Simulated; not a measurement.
## V_N in Si3N4 (P6_3/m), charge +1

How does the lattice of Si3N4 (P6_3/m) respond to V_N at charge +1, and which states lie at the filling edge? The model is a cell of 392 host atoms with 1 N taken out.

Method: plane-wave PAW DFT, PBEsol; relaxation and single points of a defect supercell at fixed charge in a uniform background.

## Step 1: Starting point

The cell holds 391 atoms: 168 Si and 223 N. Cell: a = 15.249 Å, b = 15.249 Å, c = 20.372 Å, α = 90.0°, β = 90.0°, γ = 120.0°. It derives from Si3N4 (space group P6_3/m). Nearest the centre at fractional (0.650, 0.485, 0.464): Si239 at 1.74 Å, Si225 at 1.74 Å, Si337 at 1.74 Å, N343 at 2.78 Å, N51 at 2.82 Å, N37 at 2.82 Å, N347 at 2.82 Å, N333 at 2.82 Å. The cell carries charge +1.

The host's dielectric constants go in as inputs: (4.29, 4.29, 4.37) for the electrons alone, (8.29, 8.29, 8.25) with the ions, computed on the host (DFPT, PBEsol).

The cell's shortest repeat is 15.2 Å.

## Step 2: Relaxation, PBEsol

Random displacements of about 0.04 Å break the site symmetry at the start, so that the relaxation can reach a distorted minimum if there is one. Forces are taken at the zone centre alone. The cell holds 1 electron fewer than the neutral one, with a uniform background that keeps it neutral on the whole.

qp1.relax/input.yaml

```yaml
crystal:
  lattice:
    - [7.62445581, 0.0, 0.0]
    - [-3.81222791, 6.60297242, 0.0]
    - [0.0, 0.0, 2.91025635]
  atoms:
    - { symbol: Si, position: [0.232446, 0.826056, 0.75] }
    - { symbol: Si, position: [0.40639, 0.232446, 0.25] }
    - { symbol: Si, position: [0.826056, 0.59361, 0.25] }
    - { symbol: Si, position: [0.173944, 0.40639, 0.75] }
    - { symbol: Si, position: [0.59361, 0.767554, 0.75] }
    - { symbol: Si, position: [0.767554, 0.173944, 0.25] }
    - { symbol: "N", position: [0.333333, 0.666667, 0.75] }
    - { symbol: "N", position: [0.666667, 0.333333, 0.25] }
    - { symbol: "N", position: [0.970384, 0.669991, 0.75] }
    - { symbol: "N", position: [0.300393, 0.970384, 0.25] }
    - { symbol: "N", position: [0.669991, 0.699607, 0.25] }
    - { symbol: "N", position: [0.330009, 0.300393, 0.75] }
    - { symbol: "N", position: [0.029616, 0.330009, 0.25] }
    - { symbol: "N", position: [0.699607, 0.029616, 0.75] }
  supercell: [2, 2, 7]
  defects: [{ vacancy: 247 }]
total_charge: 1
basis:
  ecutwfc: 420
  xc_grid: 2
hamiltonian:
  xc: pbesol
  pseudopotentials: { kind: paw, paw: { folder: soft_1 }, xc_functional: pbe }
kpoints:
  mp_grid: { grid: [1, 1, 1] }
scf:
  occupations: { method: fixed }
  max_iter: 60
output:
  forces: true
  charged_corrections:
    epsilon: [4.29, 4.29, 4.37]
    static_epsilon: [8.29, 8.29, 8.25]
    defect_position: [0.650197, 0.485192, 0.464286]
relax:
  f_tol: 0.02
  max_steps: 60
  random_displacement: { amplitude: 0.04, seed: 8120 }
checkpoint:
  write: "../qp1.relax.run"
  compress: false
  write_wavefunctions: true
  write_every: 100000
```

Run with:

```console
dft run input.yaml --threads 32 --pin off --max-ram 84787MiB --backend cuda --events-out ev --progress --plain --runs-dir out --max-vram 78GiB
```

Numbers of over 12 decimals in the logs are rounded to 6 here.

Log:

```text
[... repeated set-up lines and file paths are left out, and long positions are rounded to six places ...]
Engine: dft, aarch64-unknown-linux-gnu
Pseudopotentials: kind: paw
Pseudopotential: Si, paw, valence charge 4, recommended cutoff 420 eV (normal), soft_1/Si.paw
Pseudopotential: N, paw, valence charge 5, recommended cutoff 420 eV (normal), soft_1/N.paw
Functional definition: PBEsol
  exchange = pbesol_x
  correlation = pbesol_c
[...]
Crystal: 391 atoms, lattice volume = 4102.396 Å³
Basis set: ecut = 420 eV, 80253 PW (Γ), exchange–correlation on 216×216×288 points (8 copies of the dense FFT grid, shifted against one another)
Bands: 1284, of which v1, the nominal top of the filled ones, is band 893 counted from 1 (892 counted from 0)
Symmetry: 1 space group operations
k-points: 1
Non-local potential: Si, projectors of the file, l = 0: 2, l = 1: 2, l = 2: 1
Non-local potential: N, projectors of the file, l = 0: 2, l = 1: 2, l = 2: 1
PAW form: soft (Blöchl's): semilocal exchange-correlation on the pseudo side does not see the compensation charge
PAW frozen core: Si, regenerated for the run's functional, and the local potential with it (the file was generated under x = pbe(κ = 0.804, μ = 0.219515), c = pbe(β = 0.066725))
PAW frozen core: N, regenerated for the run's functional, and the local potential with it (the file was generated under x = pbe(κ = 0.804, μ = 0.219515), c = pbe(β = 0.066725))
PAW one-centre angular grid: Si, 110 points (default); XC on 64 Gauss nodes
PAW one-centre angular grid: N, 110 points (default); XC on 64 Gauss nodes
Initial density: superposition of atomic densities (chi_scale 0.1, normalization cell, long waves kept (reshape's long-wave potential 0.15 eV rms))
Initial wavefunctions: pseudopotential atomic-orbital guess
[...]
Functional: x = pbesol(κ = 0.804, μ = 0.123457), c = pbesol(β = 0.046)
SCF iter   1: F=—  HF=-189583.132055 eV  |Δ(HF+E_count)|=         —  Δρ=1.48e-1  dr2=9.48e2  Hψ=4645
preconditioner: auto → Resta (q_TF=auto, 2.375 Å⁻¹)  ε∞=3.5  [insulator: Δε(μ)=3.846 eV  Ē_g=15.386 eV  n_scr=938 (ndim 8)  ℏωp=24.5 eV  f_vac=0.010  ε∞_Penn≈3.5]
SCF iter   2: F=—  HF=-189294.526769 eV  |Δ(HF+E_count)|=    2.89e2  Δρ=4.85e-2  dr2=5.48e1  Hψ=2863
[...]
SCF iter  10: F=-189282.590679 eV  HF=-189282.590681 eV  |Δ(HF+E_count)|=   1.47e-5  Δρ=8.58e-6  dr2=2.96e-6  Hψ=3787
SCF 1 converged in 10 iterations: F = -189282.590679 eV  dr2 = 2.96e-6
  greatest PAW one-centre occupation: 0.796 electrons in one spin orbital (limit 2), on the N atom at site 216 (counted from 0), in its partial waves of l = 0
relax step   1: F+E_penalty+E_count = -189282.59067936 eV  Δ(F+E_penalty+E_count) = +0.000e0 eV  max|allowed force component| = 2.661e0 eV/Å  Δτ_max = 0.0000 Å  (10 SCF iters, dr2 threshold 1.00e-5 eV, accepted)
[... the SCF cycles and remarks between the steps are left out from here to the last step ...]
relax step   2: F+E_penalty+E_count = -189288.95083487 eV  Δ(F+E_penalty+E_count) = -6.360e0 eV  max|allowed force component| = 1.559e0 eV/Å  Δτ_max = 0.0612 Å  (6 SCF iters, dr2 threshold 1.00e-4 eV, accepted)
relax step   3: F+E_penalty+E_count = -189292.46814853 eV  Δ(F+E_penalty+E_count) = -3.517e0 eV  max|allowed force component| = 1.508e-1 eV/Å  Δτ_max = 0.0430 Å  (6 SCF iters, dr2 threshold 1.00e-4 eV, accepted)
relax step   4: F+E_penalty+E_count = -189292.45953124 eV  Δ(F+E_penalty+E_count) = +8.617e-3 eV  max|allowed force component| = 3.569e-1 eV/Å  Δτ_max = 0.0645 Å  (6 SCF iters, dr2 threshold 1.42e-6 eV, rejected (line search))
relax step   5: F+E_penalty+E_count = -189292.48004108 eV  Δ(F+E_penalty+E_count) = -1.189e-2 eV  max|allowed force component| = 6.787e-2 eV/Å  Δτ_max = 0.0192 Å  (7 SCF iters, accepted)
relax step   6: F+E_penalty+E_count = -189292.47617678 eV  Δ(F+E_penalty+E_count) = +3.864e-3 eV  max|allowed force component| = 9.015e-2 eV/Å  Δτ_max = 0.1000 Å  (8 SCF iters, rejected (line search))
relax step   7: F+E_penalty+E_count = -189292.48401804 eV  Δ(F+E_penalty+E_count) = -3.977e-3 eV  max|allowed force component| = 2.808e-2 eV/Å  Δτ_max = 0.0476 Å  (7 SCF iters, accepted)
[...]
SCF iter   1: F=—  HF=-189292.481118 eV  |Δ(HF+E_count)|=         —  Δρ=1.21e-4  dr2=6.24e-4  Hψ=2635
[...]
SCF iter   2: F=—  HF=-189292.480963 eV  |Δ(HF+E_count)|=   1.54e-4  Δρ=5.96e-5  dr2=1.16e-4  Hψ=1928
SCF iter   3: F=—  HF=-189292.484520 eV  |Δ(HF+E_count)|=   3.56e-3  Δρ=1.89e-5  dr2=1.17e-5  Hψ=1741
SCF iter   4: F=—  HF=-189292.484310 eV  |Δ(HF+E_count)|=   2.11e-4  Δρ=5.18e-6  dr2=9.56e-7  Hψ=1790
SCF iter   5: F=-189292.484310 eV  HF=-189292.484310 eV  |Δ(HF+E_count)|=   3.43e-8  Δρ=1.23e-6  dr2=6.52e-8  Hψ=4136
SCF 8 converged in 5 iterations: F = -189292.484310 eV  dr2 = 6.52e-8
relax step   8: F+E_penalty+E_count = -189292.48430986 eV  Δ(F+E_penalty+E_count) = -2.918e-4 eV  max|allowed force component| = 7.416e-3 eV/Å  Δτ_max = 0.0083 Å  (5 SCF iters, accepted)
[...]
NSCF: frozen V_eff on 1 k-points
the band table was solved once a step of the walk had ended and its energy, with any forces and stress, was formed, with the checks that follow a solve (7699 applications of the Hamiltonian). They found nothing against the state; [...]
SCF converged after 5 iterations
Free energy (F): -189292.484310 eV
Harris-Foulkes:  -189292.484310 eV  (|F-HF|=1.09e-8)
Internal energy: -189292.484310 eV  (E = F + TS)
E sigma→0 (E₀):  -189292.484310 eV
Fermi energy:    8.121412 eV
--- Per-component energies (eV) ---
  E_band       = 1462.958061
  E_kinetic    = 37023.900024
  E_local      = -56838.216462  (includes V_loc(G=0)·N_el)
  E_nonlocal   = 11380.792269
  E_hartree    = 20024.915072
  E_xc         = -22867.235779
  E_vxc        = -25204.148685  (∫ρ·V_xc dr)
  E_paw        = -111237.128185  (= ΣΔE_a)
  E_vpaw       = -4949.394283  (= ΣTr[D̂ρ^β])
  E_aug_tail   = 0.199902  (compensation charges beyond the density's cutoff)
  E_ewald      = -66791.279384
  E_core_change = 11.568233  (= ΣΔE_core)
  E_smearing   = -0.000000  (= −TS)
  E_closure    = -0.000000  (closes the sum)
  E_deformation_potential = 16.251345  (in the stress; not in F)
  Σ components = -189292.484310   (vs F -189292.484310, Δ=0.00e0)
--- Forces (eV/Å), atoms counted from 1 ---
  atom   1  Si    -0.00015416    -0.00014099    -0.00047646
  atom   2  Si    -0.00017486    -0.00024565    -0.00078553
  [... 4 atoms left out ...]
  [... 385 more lines of this table ...]
  max |Σ_I F_I| component: 7.03e-5 eV/Å
--- Charged-cell corrections in eV (Makov–Payne, q = +1.000 e, ε = [8.290, 8.290, 8.250]) ---
  F (periodic)     = -189292.484310  (uncorrected; the corrections below are reported, never added to it)
  E_corr1          = +0.148061  (monopole, q²α_M/2ε̄L, of the cell on which ε is isotropic)
  F Makov-Payne    = -189292.336249  (F + E_corr1; no measured alignment; for a localised charge, not one spread in a band: unchecked)
  no potential alignment in this run, which stands beside a crystal: run the host's input off dft write-host-input, and read the two finished runs by dft place-levels (neither reads a slab, a wire or a sheet, whose cell leaves a vacuum)
--- Band table (eV) ---
  k-point 0: bands = ["-10.0768", "-9.8138", "-9.8045", "-9.6587", "-9.6178", "-9.6054", "-9.4692", "-9.4509", "-9.4412", "-9.3819", [... rest cut ...]
--- Relaxed structure (8 steps of the walk, 6 accepted, 0 SCFs on fresh bases) ---
  F+E_penalty+E_count = -189292.48430986 eV   max|allowed force component| = 7.416e-3 eV/Å
  atoms:
    - { symbol: Si, position: [0.116230, 0.412893, 0.107099] }
    - { symbol: Si, position: [0.203472, 0.116320, 0.035696] }
    [... 4 atoms left out ...]
  [... 385 more lines of this table ...]
```

Run time: 21 s. Hardware: 1 × NVIDIA GB200 with 32 threads of Arm Neoverse V2, shared host; peak memory 3.6 GiB.

Step by step:

| step | energy less that of the first step (eV) | largest force component (eV/Å) |
| --- | --- | --- |
| 1 | 0.0000 | 2.6608 |
| 2 | -6.3602 | 1.5591 |
| 3 | -9.8775 | 0.1508 |
| 4 | -9.8689 | 0.3569 |
| 5 | -9.8894 | 0.0679 |
| 6 | -9.8855 | 0.0901 |
| 7 | -9.8933 | 0.0281 |
| 8 | -9.8936 | 0.0074 |

Relaxation steps 4, 6 were tried and not accepted.

The atoms that moved most (Å, from the sites as typed, ahead of the random displacement):

```csv
atom,dx,dy,dz,length
Si337,-0.002,0.092,0.000,0.092
N347,-0.018,-0.047,-0.009,0.052
N333,-0.018,-0.047,0.009,0.051
N51,-0.009,0.044,-0.022,0.050
N37,-0.009,0.044,0.022,0.050
N346,-0.012,-0.043,0.000,0.045
Si341,0.032,-0.010,0.000,0.033
Si325,-0.030,-0.009,0.000,0.031
```

The largest force component ends at 0.0074 eV/Å, within the tolerance of 0.02 eV/Å. The energy fell by 9.89 eV, counted from the randomly displaced start.

Neighbours of the ideal centre at the end:

| atom | distance (Å) |
| --- | --- |
| Si225 | 1.725 |
| Si239 | 1.727 |
| Si337 | 1.831 |
| N343 | 2.763 |
| N51 | 2.779 |
| N37 | 2.779 |
| N347 | 2.780 |
| N333 | 2.781 |
| N231 | 2.836 |
| N245 | 2.836 |

## Step 3: Single point

qp1.gamma/input.yaml

```yaml
crystal:
  checkpoint: "../qp1.relax.run"
  host: checkpoint
total_charge: 1
basis:
  ecutwfc: 420
  xc_grid: 2
hamiltonian:
  xc: pbesol
  pseudopotentials: { kind: paw, paw: { folder: soft_1 }, xc_functional: pbe }
kpoints:
  mp_grid: { grid: [1, 1, 1] }
scf:
  occupations: { method: fixed }
  max_iter: 60
output:
  forces: true
  charged_corrections:
    epsilon: [4.29, 4.29, 4.37]
    static_epsilon: [8.29, 8.29, 8.25]
    defect_position: [0.650197, 0.485192, 0.464286]
  eigenvalues: true
checkpoint:
  read: "../qp1.relax.run"
  write: "../qp1.gamma.run"
  compress: false
  write_wavefunctions: false
  write_every: 100000
```

Log:

```text
[...]
crystal.checkpoint: the structure is that of <dir>, a `relax` run, at its step 8: its result, under pbesol at a charge of 1 e; 391 atoms read, 0 with a starting moment; crystal.structure_sha256 for this input is
[...]
device memory: the entry about to start is reckoned to put 14.3 GiB on a device that reports 175.0 GiB free (of which the cap on the GPU budget leaves the run 78.0 GiB)
GPU FFT provider: cuFFT
GPU libraries: cuBLAS 13.8.1, cuFFT 12.4.0, cuSOLVER 12.3.2
GPU matrix products: emulated (plane waves: as basis.precision tells), large ones in fixed point in workspaces of 1.00 GiB
Crystal: 391 atoms, lattice volume = 4102.396 Å³
Basis set: ecut = 420 eV, 80253 PW (Γ), exchange–correlation on 216×216×288 points (8 copies of the dense FFT grid, shifted against one another)
Bands: 1284, of which v1, the nominal top of the filled ones, is band 893 counted from 1 (892 counted from 0)
Symmetry: 1 space group operations
[...]
k-points: 1
[...]
GPU buffer pool allocated for 1679616 grid points (all kernels)
GPU transforms: local potential and band sums: pruned to the plane-wave sphere, on 108×108×144
[...]
SCF iter   1: F=—  HF=-189292.484310 eV  |Δ(HF+E_count)|=         —  Δρ=1.22e-6  dr2=6.50e-8  Hψ=2982
[...]
SCF iter   2: F=-189292.484310 eV  HF=-189292.484310 eV  |Δ(HF+E_count)|=   1.19e-8  Δρ=6.49e-7  dr2=2.09e-8  Hψ=2940
SCF 1 converged in 2 iterations: F = -189292.484310 eV  dr2 = 2.09e-8
[...]
SCF converged after 2 iterations
Free energy (F): -189292.484310 eV
[...]
Internal energy: -189292.484310 eV  (E = F + TS)
E sigma→0 (E₀):  -189292.484310 eV
Fermi energy:    8.121414 eV
[...]
--- Forces (eV/Å), atoms counted from 1 ---
  atom   1  Si    -0.00014993    -0.00014673    -0.00047589
  atom   2  Si    -0.00017362    -0.00024152    -0.00078414
  [... 4 atoms left out ...]
  [... 385 more lines of this table ...]
  max |Σ_I F_I| component: 4.13e-5 eV/Å
[...]
F Makov-Payne    = n/a  (the rows are of the electrons' constant alone; dft place-levels tells what screens the charge)
[...]
--- Band table (eV) ---
[...]
```

Run time: 3.5 s. Hardware: 1 × NVIDIA GB200 with 32 threads; peak memory 2.7 GiB; 8.3 s of CPU time.

## Step 4: Single point

The energy is taken again at one point at (¼, ¼, ¼), on the same structure. This run also reports how far each state near the gap is spread.

The sampling is now one point at (¼, ¼, ¼).

qp1.quarter/input.yaml, as its differences from qp1.gamma/input.yaml of step 3:

```diff
@@ -11,3 +11,3 @@
 kpoints:
-  mp_grid: { grid: [1, 1, 1] }
+  mp_grid: { grid: [1, 1, 1], shift: [0.25, 0.25, 0.25] }
 scf:
@@ -22,5 +22,6 @@
   eigenvalues: true
+  eigenstates: { localisation: true }
 checkpoint:
   read: "../qp1.relax.run"
-  write: "../qp1.gamma.run"
+  write: "../qp1.quarter.run"
   compress: false
```

Log:

```text
[...]
GPU FFT provider: cuFFT
GPU libraries: cuBLAS 13.8.1, cuFFT 12.4.0, cuSOLVER 12.3.2
[...]
Crystal: 391 atoms, lattice volume = 4102.396 Å³
Basis set: ecut = 420 eV, 80253 PW (Γ), exchange–correlation on 216×216×288 points (8 copies of the dense FFT grid, shifted against one another)
Bands: 1284, of which v1, the nominal top of the filled ones, is band 893 counted from 1 (892 counted from 0)
Symmetry: 1 space group operations
[...]
k-points: 1
[...]
GPU buffer pool allocated for 1679616 grid points (all kernels)
[...]
iter 1 solved again at ethr=1.46e-7 eV; its pass at ethr=3.10e-3 eV (dr2=2.61e-3 eV) is discarded
[...]
SCF iter   6: F=-189292.972171 eV  HF=-189292.972171 eV  |Δ(HF+E_count)|=   2.76e-8  Δρ=4.89e-7  dr2=9.20e-9  Hψ=8649
SCF 1 converged in 6 iterations: F = -189292.972171 eV  dr2 = 9.20e-9
[...]
SCF converged after 6 iterations
Free energy (F): -189292.972171 eV
[...]
Internal energy: -189292.972171 eV  (E = F + TS)
E sigma→0 (E₀):  -189292.972171 eV
Fermi energy:    7.959555 eV
[...]
--- Forces (eV/Å), atoms counted from 1 ---
  atom   1  Si    -0.00241733    -0.00097237    -0.00048570
  atom   2  Si    -0.00187528    -0.00321552    -0.00059658
  [... 4 atoms left out ...]
  [... 385 more lines of this table ...]
  max |Σ_I F_I| component: 2.16e-5 eV/Å
[...]
--- Band table (eV) ---
[...]
```

Wall time 11 s (1 × NVIDIA GB200 with 32 threads); peak memory 3.6 GiB.

The column dr2 measures how far the density is from self-consistency, as an energy; F and HF (Harris–Foulkes) agree once it is small.

Under PBEsol at one point at (¼, ¼, ¼) the largest force component on this structure is 0.01 eV/Å.

States next to the filling edge at the first k-point, on the run's own zero (eigenstates.tsv). The participation number counts the atoms that a state is spread over, of 391; bands count from 0.

```
spin  band  energy (eV)  occupation  participation  largest share on  share
both   887        7.846        2.00          172.6              N148   0.02
both   888        7.850        2.00           67.3              N189   0.04
both   889        7.872        2.00           70.6              N204   0.04
both   890        7.888        2.00           60.8              N120   0.04
both   891        7.946        2.00          128.3              N194   0.02
both   892        7.960        2.00          100.1               N91   0.03
both   893       10.330        0.00            7.0             Si239   0.26
both   894       10.378        0.00            7.1             Si337   0.31
both   895       12.190        0.00           23.8             Si337   0.12
both   896       12.509        0.00          327.8             Si341   0.01
both   897       12.622        0.00          299.0             Si339   0.01
```

Under PBEsol at one point at (¼, ¼, ¼), the highest filled state is spread over 100 of 391 atoms, and the lowest empty one, 2.37 eV above it, is spread over 7 of 391 atoms.

From the caveats of place-levels on the PBEsol run of this state at one point at (¼, ¼, ¼), each cut to its opening words:

- charge +1: how wide its charge is, is not read beside other atoms or cores, and a band state would take no correction

## Step 5: Summary of results

```
charge                                                                 : +1
total moment                                                           : none, the run has no spin polarisation
energy gained in the first finished relaxation of this state as set up : 9.89 eV, from the randomly displaced start
largest displacement from the ideal sites                              : 0.09 Å
atoms nearest to the centre                                            : Si 1.73, Si 1.73, Si 1.83, N 2.76, N 2.78, N 2.78, N 2.78, N 2.78, N 2.84, N 2.84 Å
correction by place-levels, image charge and alignment (PBEsol)        : 0.12 eV
highest filled state at the first k-point                              : spread over 100 of 391 atoms
lowest empty state at the first k-point                                : 2.37 eV above it, spread over 7 of 391 atoms
```

At charge +1 the cell relaxes by 9.89 eV from its start (a figure that depends in part on that start) in its first finished relaxation; after the last one (PBEsol) atoms stand up to 0.09 Å from the ideal sites; at the first k-point the highest filled state is spread over 100 of 391 atoms and the lowest empty one lies 2.37 eV above it. place-levels (PBEsol) holds charge +1 at 0 μB, and puts (+1/0) at 1.62 eV above the valence top, with a gap of 4.19 eV. The energy fell by 9.894 eV from the randomly displaced start; against the sites as typed, Si337 ends farthest off, by 0.09 Å. Limits: one k-point off the zone centre stands for the whole zone; PBEsol makes the gap too small and tends to spread out bound carriers.

[Logs are printed without paths, hosts, clocks, repeated set-up lines and the standing remarks that a program may print on its own settings, such as how far it seeks lower states.]

[Hosts, paths, dates, database ids (printed as entryN), source tags and the programs' standing remarks are cut or masked in the printed files.]

[A defect's name tells the site on which it was built; relaxed atoms can leave that site.]

[For some hosts the program warned that the k-mesh of the response run may be too coarse for force constants and the static dielectric constant; such warnings are not shown here.]
